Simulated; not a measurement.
## The substitutional impurity Cl_O in SrO (Fm-3m) at charge −1

Aim: the structure, spin and electronic states of Cl_O in SrO (Fm-3m) with charge −1. The model is a cell of 54 host atoms with 1 O taken out and 1 Cl put in.

Method: plane-wave PAW DFT, r2SCAN; relaxation and single points of a defect supercell at fixed charge in a uniform background.

## 1. The starting structure

The cell holds 54 atoms: 27 Sr, 26 O and 1 Cl. Its edges and angles: a = 10.947 Å, b = 10.947 Å, c = 10.947 Å, α = 60.0°, β = 60.0°, γ = 60.0°. It derives from SrO (space group Fm-3m). Nearest the centre at fractional (0.667, 0.667, 0.333): Cl52 at 0.00 Å, Sr27 at 2.58 Å, Sr33 at 2.58 Å, Sr31 at 2.58 Å, Sr43 at 2.58 Å, Sr45 at 2.58 Å, Sr49 at 2.58 Å, O46 at 3.65 Å. The cell carries charge −1.

The host's dielectric constants go in as inputs: 3.86 for the electrons alone, 21.43 with the ions, computed on the host (DFPT, PBEsol, on the r2SCAN cell), and a cell off the functional's own equilibrium shifts the ionic part.

The cell's shortest repeat is 10.9 Å.

Spin is on, and the cell's moment is fixed at 2 μB.

## 2. Relaxing the atoms, r2SCAN

Each atom starts 0.05 Å or so off its site in a random direction: a symmetric start keeps its symmetry, and would miss off-centre moves and Jahn–Teller distortions. Forces are taken at one point at (¼, ¼, ¼). The cell holds 1 electron more than the neutral one, with a uniform background that keeps it neutral on the whole. The moment is locked at 2 μB to get this spin state; other moments, where tried, are runs of their own.

File qm1_M2.relax/input.yaml:

```yaml
crystal:
  lattice:
    - [0.0, 7.74040792, 7.74040792]
    - [7.74040792, 0.0, 7.74040792]
    - [7.74040792, 7.74040792, 0.0]
  atoms:
    - { symbol: Sr, position: [0.16666667, 0.16666667, 0.16666667] }
    - { symbol: O, position: [0.0, 0.0, 0.0] }
    - { symbol: Sr, position: [0.16666667, 0.16666667, 0.5] }
    - { symbol: O, position: [0.0, 0.0, 0.33333333] }
    - { symbol: Sr, position: [0.16666667, 0.16666667, 0.83333333] }
    - { symbol: O, position: [0.0, 0.0, 0.66666667] }
    - { symbol: Sr, position: [0.16666667, 0.5, 0.16666667] }
    - { symbol: O, position: [0.0, 0.33333333, 0.0] }
    - { symbol: Sr, position: [0.16666667, 0.5, 0.5] }
    - { symbol: O, position: [0.0, 0.33333333, 0.33333333] }
    - { symbol: Sr, position: [0.16666667, 0.5, 0.83333333] }
    - { symbol: O, position: [0.0, 0.33333333, 0.66666667] }
    - { symbol: Sr, position: [0.16666667, 0.83333333, 0.16666667] }
    - { symbol: O, position: [0.0, 0.66666667, 0.0] }
    - { symbol: Sr, position: [0.16666667, 0.83333333, 0.5] }
    - { symbol: O, position: [0.0, 0.66666667, 0.33333333] }
    - { symbol: Sr, position: [0.16666667, 0.83333333, 0.83333333] }
    - { symbol: O, position: [0.0, 0.66666667, 0.66666667] }
    - { symbol: Sr, position: [0.5, 0.16666667, 0.16666667] }
    - { symbol: O, position: [0.33333333, 0.0, 0.0] }
    - { symbol: Sr, position: [0.5, 0.16666667, 0.5] }
    - { symbol: O, position: [0.33333333, 0.0, 0.33333333] }
    - { symbol: Sr, position: [0.5, 0.16666667, 0.83333333] }
    - { symbol: O, position: [0.33333333, 0.0, 0.66666667] }
    - { symbol: Sr, position: [0.5, 0.5, 0.16666667] }
    - { symbol: O, position: [0.33333333, 0.33333333, 0.0] }
    - { symbol: Sr, position: [0.5, 0.5, 0.5] }
    - { symbol: O, position: [0.33333333, 0.33333333, 0.33333333] }
    - { symbol: Sr, position: [0.5, 0.5, 0.83333333] }
    - { symbol: O, position: [0.33333333, 0.33333333, 0.66666667] }
    - { symbol: Sr, position: [0.5, 0.83333333, 0.16666667] }
    - { symbol: O, position: [0.33333333, 0.66666667, 0.0] }
    - { symbol: Sr, position: [0.5, 0.83333333, 0.5] }
    - { symbol: O, position: [0.33333333, 0.66666667, 0.33333333] }
    - { symbol: Sr, position: [0.5, 0.83333333, 0.83333333] }
    - { symbol: O, position: [0.33333333, 0.66666667, 0.66666667] }
    - { symbol: Sr, position: [0.83333333, 0.16666667, 0.16666667] }
    - { symbol: O, position: [0.66666667, 0.0, 0.0] }
    - { symbol: Sr, position: [0.83333333, 0.16666667, 0.5] }
    - { symbol: O, position: [0.66666667, 0.0, 0.33333333] }
    - { symbol: Sr, position: [0.83333333, 0.16666667, 0.83333333] }
    - { symbol: O, position: [0.66666667, 0.0, 0.66666667] }
    - { symbol: Sr, position: [0.83333333, 0.5, 0.16666667] }
    - { symbol: O, position: [0.66666667, 0.33333333, 0.0] }
    - { symbol: Sr, position: [0.83333333, 0.5, 0.5] }
    - { symbol: O, position: [0.66666667, 0.33333333, 0.33333333] }
    - { symbol: Sr, position: [0.83333333, 0.5, 0.83333333] }
    - { symbol: O, position: [0.66666667, 0.33333333, 0.66666667] }
    - { symbol: Sr, position: [0.83333333, 0.83333333, 0.16666667] }
    - { symbol: O, position: [0.66666667, 0.66666667, 0.0] }
    - { symbol: Sr, position: [0.83333333, 0.83333333, 0.5] }
    - { symbol: Cl, position: [0.66666667, 0.66666667, 0.33333333] }
    - { symbol: Sr, position: [0.83333333, 0.83333333, 0.83333333] }
    - { symbol: O, position: [0.66666667, 0.66666667, 0.66666667] }
  host:
    repeats: [3, 3, 3]
    atoms:
      - { symbol: Sr, position: [0.5, 0.5, 0.5] }
      - { symbol: O, position: [0.0, 0.0, 0.0] }
total_charge: -1
basis:
  ecutwfc: 500
  xc_grid: 2
hamiltonian:
  xc: r2scan
  pseudopotentials: { kind: paw, paw: { folder: soft_1 } }
kpoints:
  mp_grid: { grid: [1, 1, 1], shift: [0.25, 0.25, 0.25] }
magnetization:
  spin_polarized: true
  initial_magnetization: 2
  spin_locking: { lock_magnetization: hard }
scf:
  occupations: { method: fixed }
  max_iter: 60
output:
  forces: true
  charged_corrections:
    epsilon: 3.86
    static_epsilon: 21.43
    defect_position: [0.666667, 0.666667, 0.333333]
relax:
  f_tol: 0.02
  max_steps: 80
  random_displacement: { amplitude: 0.05, seed: 6346 }
checkpoint:
  write: "../qm1_M2.relax.run"
  compress: false
  write_wavefunctions: true
  write_every: 100000
```

On the command line:

```
> dft run input.yaml --threads 4 --pin off --max-ram 15073MiB --backend cpu --events-out ev --progress --plain --runs-dir out
```

Numbers of over 12 decimals in the logs are rounded to 6 here.

Output:

```text
[... repeated set-up lines and file paths are left out, and long positions are rounded to six places ...]
Warning: This run holds its total moment fixed (magnetization.spin_locking.lock_magnetization: hard) and mixes its density by anderson or broyden (scf.mixing.algorithm, typed or taken by auto). [...]
Engine: dft, aarch64-unknown-linux-gnu
Pseudopotentials: kind: paw
Pseudopotential: Sr, paw, valence charge 10, recommended cutoff 500 eV (meta_gga), soft_1/Sr.paw
Pseudopotential: O, paw, valence charge 6, recommended cutoff 500 eV (meta_gga), soft_1/O.paw
Pseudopotential: Cl, paw, valence charge 7, recommended cutoff 500 eV (meta_gga), soft_1/Cl.paw
Functional definition: r2SCAN
  parameter k0 = 0.174
  parameter k1 = 0.065
  parameter a1 = 4.9479
  exchange = r2scan_x(k0 = k0, k1 = k1, a1 = a1)
  correlation = r2scan_c
Crystal: 54 atoms, lattice volume = 927.516 Å³
Basis set: ecut = 500 eV, 23505 PW (Γ), exchange–correlation on 160×160×160 points (8 copies of the dense FFT grid, shifted against one another)
Bands: 272, of which v1, the nominal top of the filled ones, is band 217 counted from 1 (216 counted from 0)
Symmetry: 1 space group operations
k-points: 1
Non-local potential: Sr, projectors of the file, l = 0: 3, l = 1: 2, l = 2: 2
Non-local potential: O, projectors of the file, l = 0: 2, l = 1: 2, l = 2: 1
Non-local potential: Cl, projectors of the file, l = 0: 2, l = 1: 2, l = 2: 1
PAW form: soft (Blöchl's): semilocal exchange-correlation on the pseudo side does not see the compensation charge
PAW frozen core: Sr, regenerated for the run's functional (the file was generated under x = pbe(κ = 0.804, μ = 0.219515), c = pbe(β = 0.066725))
PAW frozen core: O, regenerated for the run's functional (the file was generated under x = pbe(κ = 0.804, μ = 0.219515), c = pbe(β = 0.066725))
PAW frozen core: Cl, regenerated for the run's functional (the file was generated under x = pbe(κ = 0.804, μ = 0.219515), c = pbe(β = 0.066725))
PAW one-centre angular grid: Sr, 302 points (default); XC on 160 Gauss nodes
PAW one-centre angular grid: O, 302 points (default); XC on 160 Gauss nodes
PAW one-centre angular grid: Cl, 302 points (default); XC on 160 Gauss nodes
Initial density: superposition of atomic densities (chi_scale 0.1, normalization cell, long waves kept (reshape's long-wave potential 0.05 eV rms))
Starting moments: Σ|m| = 2 μB on 54 of 54 sites
Initial wavefunctions: pseudopotential atomic-orbital guess
Functional: x = r2scan, c = r2scan; τ floored in thin density (d = 2e-4 eV/Å³)
SCF iter   1: F=—  HF=-111932.688429 eV  |F-HF|=—  |Δ(HF+E_count)|=         —  Δρ=3.96e-2 (↑3.96e-2 ↓3.82e-2)  dr2=4.50e1  dr2_τ=4.87e-1  dr2_m=3.23e-2  M=2.000 μB ∫|m|=2.007 μB  β_m=1.20  ethr=3.10e-3  ⟨swp⟩=15.0  Hψ=3226  notcnv=0  defer=104
preconditioner: auto → Resta (q_TF=auto, 2.404 Å⁻¹)  ε∞=3.2  [insulator: Δε(μ)=0.028 eV  Ē_g=15.998 eV  n_scr=228 (ndim 8)  ℏωp=23.8 eV  f_vac=0.000  ε∞_Penn≈3.2]
spin=Collinear: Resta preconditioning applied to the charge; magnetization (m = ρ↑ − ρ↓) channel mixes plain (no charge-response kernel on spin).
SCF iter   2: F=—  HF=-111929.412744 eV  |F-HF|=—  |Δ(HF+E_count)|=    3.28e0  Δρ=1.58e-2 (↑1.58e-2 ↓1.56e-2)  dr2=9.54e0  dr2_τ=1.82e-1  dr2_m=2.03e-3  M=2.000 μB ∫|m|=2.124 μB  β_m=1.20  ethr=3.10e-3  ⟨swp⟩=4.5  Hψ=965  notcnv=0  defer=102  κ⁻¹=1.0e0(r=1)
SCF iter   3: F=—  HF=-111929.682506 eV  |F-HF|=—  |Δ(HF+E_count)|=   2.70e-1  Δρ=9.81e-3 (↑9.81e-3 ↓9.80e-3)  dr2=4.30e0  dr2_τ=3.27e-2  dr2_m=5.02e-4  M=2.000 μB ∫|m|=2.173 μB  β_m=1.20  ethr=2.20e-3  ⟨swp⟩=3.5  Hψ=697  notcnv=0  defer=104  κ⁻¹=3.5e-2(r=2)
SCF iter   4: F=—  HF=-111930.841819 eV  |F-HF|=—  |Δ(HF+E_count)|=    1.16e0  Δρ=3.81e-3 (↑3.81e-3 ↓3.79e-3)  dr2=6.32e-1  dr2_τ=4.65e-3  dr2_m=4.23e-4  M=2.000 μB ∫|m|=2.186 μB  β_m=1.20  ethr=9.90e-4  ⟨swp⟩=5.5  Hψ=914  notcnv=0  defer=105  κ⁻¹=7.4e-3(r=3)
SCF iter   5: F=—  HF=-111930.948675 eV  |F-HF|=—  |Δ(HF+E_count)|=   1.07e-1  Δρ=1.99e-3 (↑1.99e-3 ↓1.99e-3)  dr2=1.30e-1  dr2_τ=1.56e-3  dr2_m=1.94e-4  M=2.000 μB ∫|m|=2.178 μB  β_m=1.20  ethr=1.46e-4  ⟨swp⟩=3.5  Hψ=818  notcnv=0  defer=106  κ⁻¹=1.7e-3(r=4)
SCF iter   6: F=—  HF=-111930.974494 eV  |F-HF|=—  |Δ(HF+E_count)|=   2.58e-2  Δρ=8.05e-4 (↑8.05e-4 ↓7.77e-4)  dr2=1.86e-2  dr2_τ=2.83e-4  dr2_m=8.58e-5  M=2.000 μB ∫|m|=2.193 μB  β_m=1.20  ethr=3.00e-5  ⟨swp⟩=5.0  Hψ=933  notcnv=0  defer=106  κ⁻¹=1.2e-4(r=5)
SCF iter   7: F=—  HF=-111930.979863 eV  |F-HF|=—  |Δ(HF+E_count)|=   5.37e-3  Δρ=3.57e-4 (↑3.23e-4 ↓3.57e-4)  dr2=3.48e-3  dr2_τ=6.70e-5  dr2_m=8.63e-5  M=2.000 μB ∫|m|=2.194 μB  β_m=1.20  ethr=4.29e-6  ⟨swp⟩=4.0  Hψ=798  notcnv=0  defer=106  κ⁻¹=8.1e-5(r=6)
SCF iter   8: F=—  HF=-111930.983625 eV  |F-HF|=—  |Δ(HF+E_count)|=   3.76e-3  Δρ=1.54e-4 (↑1.54e-4 ↓1.29e-4)  dr2=6.73e-4  dr2_τ=1.07e-5  dr2_m=1.26e-5  M=2.000 μB ∫|m|=2.190 μB  β_m=1.20  ethr=8.03e-7  ⟨swp⟩=4.0  Hψ=909  notcnv=0  defer=106  κ⁻¹=1.4e-5(r=7)
SCF iter   9: F=—  HF=-111930.983734 eV  |F-HF|=—  |Δ(HF+E_count)|=   1.09e-4  Δρ=1.19e-4 (↑1.19e-4 ↓1.02e-4)  dr2=4.68e-4  dr2_τ=4.81e-6  dr2_m=2.59e-6  M=2.000 μB ∫|m|=2.189 μB  β_m=1.20  ethr=1.55e-7  ⟨swp⟩=2.0  Hψ=752  notcnv=0  defer=106  κ⁻¹=1.5e-6(r=8)
SCF iter  10: F=—  HF=-111930.983809 eV  |F-HF|=—  |Δ(HF+E_count)|=   7.51e-5  Δρ=5.80e-5 (↑5.17e-5 ↓5.80e-5)  dr2=1.38e-4  dr2_τ=1.23e-6  dr2_m=1.17e-6  M=2.000 μB ∫|m|=2.188 μB  β_m=1.20  ethr=1.08e-7  ⟨swp⟩=3.5  Hψ=969  notcnv=0  defer=106  κ⁻¹=4.0e-6(r=8)
SCF iter  11: F=—  HF=-111930.983852 eV  |F-HF|=—  |Δ(HF+E_count)|=   4.23e-5  Δρ=3.10e-5 (↑3.10e-5 ↓2.51e-5)  dr2=3.80e-5  dr2_τ=2.64e-7  dr2_m=1.39e-6  M=2.000 μB ∫|m|=2.187 μB  β_m=1.20  ethr=3.18e-8  ⟨swp⟩=3.0  Hψ=836  notcnv=0  defer=106  κ⁻¹=2.7e-6(r=8)
SCF iter  12: F=—  HF=-111930.983862 eV  |F-HF|=—  |Δ(HF+E_count)|=   1.04e-5  Δρ=2.69e-5 (↑2.69e-5 ↓1.96e-5)  dr2=3.20e-5  dr2_τ=1.23e-7  dr2_m=4.36e-7  M=2.000 μB ∫|m|=2.187 μB  β_m=1.20  ethr=8.75e-9  ⟨swp⟩=3.0  Hψ=755  notcnv=0  defer=106  κ⁻¹=3.2e-6(r=8)
SCF iter  13: F=—  HF=-111930.983867 eV  |F-HF|=—  |Δ(HF+E_count)|=   4.79e-6  Δρ=1.64e-5 (↑1.64e-5 ↓1.33e-5)  dr2=1.36e-5  dr2_τ=5.82e-8  dr2_m=2.06e-7  M=2.000 μB ∫|m|=2.186 μB  β_m=1.20  ethr=7.36e-9  ⟨swp⟩=3.0  Hψ=964  notcnv=0  defer=106  κ⁻¹=8.6e-6(r=8)
SCF iter  14: F=—  HF=-111930.983868 eV  |F-HF|=—  |Δ(HF+E_count)|=   7.61e-7  Δρ=1.26e-5 (↑1.26e-5 ↓1.05e-5)  dr2=5.35e-6  dr2_τ=4.86e-8  dr2_m=1.13e-7  M=2.000 μB ∫|m|=2.186 μB  β_m=1.20  ethr=2.30e-9  ⟨swp⟩=6.0  Hψ=1887  notcnv=0  κ⁻¹=7.8e-5(r=8)
[...]
SCF iter   4: F=—  HF=-111932.791640 eV  |F-HF|=—  |Δ(HF+E_count)|=   3.99e-5  Δρ=2.02e-5 (↑1.94e-5 ↓2.02e-5)  dr2=1.06e-5  dr2_τ=2.01e-7  dr2_m=3.01e-8  M=2.000 μB ∫|m|=2.274 μB  β_m=1.20  ethr=2.76e-8  ⟨swp⟩=2.0  Hψ=763  notcnv=0  defer=96  κ⁻¹=1.8e-3(r=3)
SCF iter   5: F=—  HF=-111932.793406 eV  |F-HF|=—  |Δ(HF+E_count)|=   1.77e-3  Δρ=1.05e-5 (↑1.05e-5 ↓1.05e-5)  dr2=3.61e-6  dr2_τ=4.71e-8  dr2_m=1.96e-9  M=2.000 μB ∫|m|=2.274 μB  β_m=1.20  ethr=2.44e-9  ⟨swp⟩=3.0  Hψ=894  notcnv=0  defer=95  κ⁻¹=2.3e-4(r=4)
SCF iter   6: F=—  HF=-111932.793406 eV  |F-HF|=—  |Δ(HF+E_count)|=   3.89e-7  Δρ=2.45e-6 (↑2.42e-6 ↓2.45e-6)  dr2=2.34e-7  dr2_τ=3.54e-9  dr2_m=7.50e-9  M=2.000 μB ∫|m|=2.274 μB  β_m=1.20  ethr=8.31e-10  ⟨swp⟩=2.0  Hψ=779  notcnv=0  defer=95  κ⁻¹=3.1e-5(r=5)
SCF iter   7: F=—  HF=-111932.793407 eV  |F-HF|=—  |Δ(HF+E_count)|=   3.51e-8  Δρ=1.97e-6 (↑1.97e-6 ↓1.90e-6)  dr2=8.31e-8  dr2_τ=1.51e-9  dr2_m=5.88e-10  M=2.000 μB ∫|m|=2.274 μB  β_m=1.20  ethr=2.30e-11  ⟨swp⟩=4.5  Hψ=1666  notcnv=0  κ⁻¹=8.3e-6(r=6)
SCF iter   8: F=—  HF=-111932.793407 eV  |F-HF|=—  |Δ(HF+E_count)|=   1.91e-8  Δρ=1.10e-6 (↑1.02e-6 ↓1.10e-6)  dr2=2.00e-8  dr2_τ=4.30e-10  dr2_m=5.20e-10  M=2.000 μB ∫|m|=2.274 μB  β_m=1.20  ethr=1.91e-11  ⟨swp⟩=4.0  Hψ=1467  notcnv=0  κ⁻¹=3.7e-6(r=7)
SCF iter   9: F=-111932.793407 eV  HF=-111932.793407 eV  |F-HF|=9.75e-10  |Δ(HF+E_count)|=   2.40e-9  Δρ=3.62e-7 (↑3.62e-7 ↓3.58e-7)  dr2=2.79e-9  dr2_τ=6.33e-11  dr2_m=4.43e-11  M=2.000 μB ∫|m|=2.274 μB  ethr=4.60e-12  ⟨swp⟩=3.0  Hψ=1216  notcnv=0
SCF 5 converged in 9 iterations: F = -111932.793407 eV  dr2 = 2.79e-9
relax step   5: F+E_penalty+E_count = -111932.79340653 eV  Δ(F+E_penalty+E_count) = -1.270e-3 eV  max|allowed force component| = 7.594e-3 eV/Å  Δτ_max = 0.0061 Å  (9 SCF iters, accepted)
NSCF: frozen V_eff on 1 k-points
the band table was solved once a step of the walk had ended and its energy, with any forces and stress, was formed, with the checks that follow a solve (2890 applications of the Hamiltonian). They found nothing against the state; [...]
iter 1 solved again at ethr=1.00e-12 eV; its pass at ethr=3.10e-3 eV (dr2=2.95e-9 eV) is discarded
SCF iter   1: F=—  HF=-111932.793407 eV  |F-HF|=—  |Δ(HF+E_count)|=         —  Δρ=3.63e-7 (↑3.63e-7 ↓3.58e-7)  dr2=2.83e-9  dr2_τ=6.28e-11  dr2_m=4.42e-11  M=2.000 μB ∫|m|=2.274 μB  β_m=1.20  ethr=1.00e-12  ⟨swp⟩=2.0  Hψ=1937  notcnv=0
SCF iter   2: F=-111932.793407 eV  HF=-111932.793407 eV  |F-HF|=6.40e-10  |Δ(HF+E_count)|=  5.38e-10  Δρ=2.66e-7 (↑2.58e-7 ↓2.66e-7)  dr2=1.58e-9  dr2_τ=2.98e-11  dr2_m=3.10e-12  M=2.000 μB ∫|m|=2.274 μB  ethr=1.00e-12  ⟨swp⟩=2.0  Hψ=927  notcnv=0
SCF 6 converged in 2 iterations: F = -111932.793407 eV  dr2 = 1.58e-9
NSCF: frozen V_eff on 1 k-points
the band table was solved once a step of the walk had ended and its energy, with any forces and stress, was formed, with the checks that follow a solve (1937 applications of the Hamiltonian). They found nothing against the state; [...]
SCF converged after 2 iterations
Stability not checked: this state was not tested for a lower state beside it, because the mixer in use, unlike msr1, does not test its closes by its own steps (another_mixer; see scf.mixing.algorithm and scf.lower_state_search)
Magnetization: 2.0000 μB (218.0000 up, 216.0000 down)
Absolute magnetization: 2.2622 μB (∫|ρ↑−ρ↓|, with the PAW one-centre terms)
Spin contamination: 0.0010 ħ² per cell (⟨S²⟩ above its minimum at these occupations)
Per-site moments (μB) at R_I (Å): [(0.019006, 1.061239), (-0.00232697, 0.995662), (0.019012, 1.061169), [... 51 left out ...]
Free energy (F): -111932.793407 eV
Harris-Foulkes:  -111932.793407 eV  (|F-HF|=6.40e-10)
Internal energy: -111932.793407 eV  (E = F + TS)
E sigma→0 (E₀):  -111932.793407 eV
Fermi energy:    11.733213 (↑ 11.733213, ↓ 7.565864) eV
--- Per-component energies (eV) ---
  E_band       = -1859.436971
  E_kinetic    = 10969.402489
  E_local      = -23751.874977  (includes V_loc(G=0)·N_el)
  E_nonlocal   = 7652.277976
  E_hartree    = 6335.215553
  E_xc         = -6474.444511
  E_vxc        = -7490.383910  (∫ρ·V_xc dr)
  E_paw        = -78163.855973  (= ΣΔE_a)
  E_vpaw       = -2335.817905  (= ΣTr[D̂ρ^β])
  E_aug_tail   = 0.007274  (compensation charges beyond the density's cutoff)
  E_vtau       = 426.520910  (kinetic-family band-sum trace: ∫τ·v_τ [+ j·A + Jᵃ·Aᵃ] dr)
  E_ewald      = -28494.611384
  E_core_change = -4.909853  (= ΣΔE_core)
  E_smearing   = -0.000000  (= −TS)
  E_closure    = -0.000000  (closes the sum)
  E_deformation_potential = -18.712025  (in the stress; not in F)
  Σ components = -111932.793407   (vs F -111932.793407, Δ=0.00e0)
--- Forces (eV/Å), atoms counted from 1 ---
  atom   1  Sr     0.00140786    -0.00088324    -0.00157302
  atom   2  O     -0.00064563     0.00026049    -0.00091056
  [... 24 atoms left out ...]
  atom  27  Sr     0.00156199     0.00012272     0.00166252
  [... 3 atoms left out ...]
  atom  31  Sr     0.00057172    -0.00023574     0.00196134
  [... 1 atom left out ...]
  atom  33  Sr    -0.00423918    -0.00124121    -0.00268636
  [... 2 atoms left out ...]
  atom  36  O     -0.00485843     0.00131114     0.00441977
  [... 6 atoms left out ...]
  atom  43  Sr     0.00140912    -0.00166759     0.00030795
  [... 1 atom left out ...]
  atom  45  Sr    -0.00111226     0.00108853    -0.00217611
  [... 2 atoms left out ...]
  atom  48  O      0.00365730    -0.00153489     0.00301040
  atom  49  Sr    -0.00129372    -0.00147335    -0.00117794
  [... 2 atoms left out ...]
  atom  52  Cl    -0.00000478    -0.00005383     0.00003808
  [... 1 atom left out ...]
  atom  54  O      0.00071354     0.00112387    -0.00002018
  max |Σ_I F_I| component: 1.45e-4 eV/Å
--- Charged-cell corrections in eV (Makov–Payne, q = -1.000 e, ε = 21.430) ---
  F (periodic)     = -111932.793407  (uncorrected; the corrections below are reported, never added to it)
  E_corr1          = +0.099502  (monopole, q²α_M/2εL)
  F Makov-Payne    = -111932.693904  (F + E_corr1; no measured alignment; for a localised charge, not one spread in a band: unchecked)
  no potential alignment in this run, which stands beside a crystal: run the host's input off dft write-host-input, and read the two finished runs by dft place-levels (neither reads a slab, a wire or a sheet, whose cell leaves a vacuum)
--- Band table (eV) ---
  k-point 0 ↑: bands = ["-25.7605", "-25.7263", "-25.7200", "-25.7195", [... 264 left out ...] "15.5979", "15.7016", "15.9648", "15.9883"]
  k-point 0 ↓: bands = ["-25.7352", "-25.7007", "-25.6942", "-25.6937", [... 264 left out ...] "15.6671", "15.7570", "16.0269", "16.0654"]
--- Relaxed structure (5 steps of the walk, 5 accepted, 0 SCFs on fresh bases) ---
  F+E_penalty+E_count = -111932.79340653 eV   max|allowed force component| = 7.594e-3 eV/Å
  atoms:
    - { symbol: Sr, position: [0.166021, 0.166602, 0.167967] }
    - { symbol: O, position: [0.002182, 0.002858, -0.002717] }
    [... 24 atoms left out ...]
    - { symbol: Sr, position: [0.486530, 0.487091, 0.513772] }
    [... 3 atoms left out ...]
    - { symbol: Sr, position: [0.486505, 0.847499, 0.153448] }
    [... 1 atom left out ...]
    - { symbol: Sr, position: [0.485946, 0.846978, 0.513184] }
    [... 2 atoms left out ...]
    - { symbol: O, position: [0.333064, 0.667061, 0.666606] }
    [... 6 atoms left out ...]
    - { symbol: Sr, position: [0.846915, 0.487079, 0.153456] }
    [... 1 atom left out ...]
    - { symbol: Sr, position: [0.846309, 0.486572, 0.513189] }
    [... 2 atoms left out ...]
    - { symbol: O, position: [0.666426, 0.333734, 0.666516] }
    - { symbol: Sr, position: [0.846269, 0.846937, 0.152874] }
    [... 2 atoms left out ...]
    - { symbol: Cl, position: [0.666394, 0.667006, 0.333335] }
    [... 1 atom left out ...]
    - { symbol: O, position: [0.667041, 0.667695, 0.665489] }
```

Wall time 5.4 min (4 threads of Arm Neoverse V1, shared host); peak memory 3.9 GiB; 21 min of CPU time.

Relaxation path:

| step | energy less that of the first step (eV) | largest force component (eV/Å) |
| --- | --- | --- |
| 1 | 0.0000 | 2.5478 |
| 2 | -1.6620 | 0.3706 |
| 3 | -1.8081 | 0.0366 |
| 4 | -1.8083 | 0.0456 |
| 5 | -1.8095 | 0.0076 |

The atoms that moved most (Å, from the sites as typed, ahead of the random displacement, the mean shift of all atoms taken out):

| atom | dx | dy | dz | length |
| --- | --- | --- | --- | --- |
| Sr27 | 0.004 | 0.005 | -0.205 | 0.205 |
| Sr33 | 0.205 | -0.004 | -0.004 | 0.205 |
| Sr43 | -0.205 | 0.005 | 0.004 | 0.205 |
| Sr45 | -0.005 | 0.205 | -0.004 | 0.205 |
| Sr49 | -0.004 | -0.004 | 0.205 | 0.205 |
| Sr31 | 0.005 | -0.205 | 0.004 | 0.205 |
| O12 | -0.001 | 0.039 | -0.001 | 0.039 |
| O30 | 0.002 | 0.002 | -0.038 | 0.038 |

The largest force component ends at 0.0076 eV/Å, within the tolerance of 0.02 eV/Å. The energy fell by 1.81 eV, counted from the randomly displaced start.

Neighbours of Cl52 at the end:

| atom | distance (Å) |
| --- | --- |
| Sr45 | 2.785 |
| Sr31 | 2.785 |
| Sr27 | 2.785 |
| Sr49 | 2.785 |
| Sr43 | 2.785 |
| Sr33 | 2.785 |
| O46 | 3.643 |
| O40 | 3.643 |
| O54 | 3.643 |
| O34 | 3.643 |
| O16 | 3.643 |
| O50 | 3.644 |
| O10 | 3.647 |
| O48 | 3.648 |
| O22 | 3.648 |
| O14 | 3.648 |

(Part 1 of 2 ends here.)

[Logs are printed without paths, hosts, clocks, repeated set-up lines and the standing remarks that a program may print on its own settings, such as how far it seeks lower states.]

[Hosts, paths, dates, database ids (printed as entryN), source tags and the programs' standing remarks are cut or masked in the printed files.]

[A defect's name tells the site on which it was built; relaxed atoms can leave that site.]

[For some hosts the program warned that the k-mesh of the response run may be too coarse for force constants and the static dielectric constant; such warnings are not shown here.]
